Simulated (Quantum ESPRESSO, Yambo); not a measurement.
Planning a run of Quantum ESPRESSO 7.5 on TiS3 (P2_1/m). The input:

```
&control
  calculation = 'nscf'
  prefix = 'x'
  outdir = 'o'
  pseudo_dir = 'pseudo'
/
&system
  ibrav = 0
  nat = 8
  ntyp = 2
  ecutwfc = 76.0
  nbnd = 311
  force_symmorphic = .true.
/
&electrons
  conv_thr = 1e-9
  electron_maxstep = 80
  diago_full_acc = .true.
  diago_thr_init = 5e-6
/
ATOMIC_SPECIES
  Ti 47.867 Ti.upf
  S 32.06 S.upf
CELL_PARAMETERS angstrom
  4.9476000000 0.0000000000 -0.0000000000
  0.0000000000 3.3787000000 0.0000000000
  -1.1595383790 0.0000000000 8.6707107643
ATOMIC_POSITIONS crystal
  Ti 0.2850992773 0.2500000000 0.1515226588
  Ti 0.7149007227 0.7500000000 0.8484773412
  S 0.4685753015 0.2500000000 0.6804406908
  S 0.5314246985 0.7500000000 0.3195593092
  S 0.7620780368 0.2500000000 0.0510283289
  S 0.2379219632 0.7500000000 0.9489716711
  S 0.8808129196 0.2500000000 0.6791732238
  S 0.1191870804 0.7500000000 0.3208267762
K_POINTS automatic
  4 4 2 0 0 0
```

The database entry behind the starting cell differs from later determinations by our own check (axes up to 0.6 % short), so it need not match the best structure at ambient conditions.

```sh
OMP_NUM_THREADS=1 mpirun -n 4 pw.x -nk 4 -in pw.in > pw.out
```

Estimate wall time and host memory on 4 MPI ranks of Arm Neoverse V2, shared host.

It took 3.8 min; on shared hardware allow 1.9 min to 7.6 min. Peak host memory was 1.4 GiB.

[Paths, hosts, dates, memory and timing lines, banners, echoed tables and standing remarks are left out of the program output.]

[Logs are printed without paths, hosts, clocks, repeated set-up lines and the standing remarks that a program may print on its own settings, such as how far it seeks lower states.]

[Runs of the session that timed out or met a known fault of the program may be left out.]

[Hosts, paths, dates, database ids (printed as entryN), source tags and the programs' standing remarks are cut or masked in the printed files.]
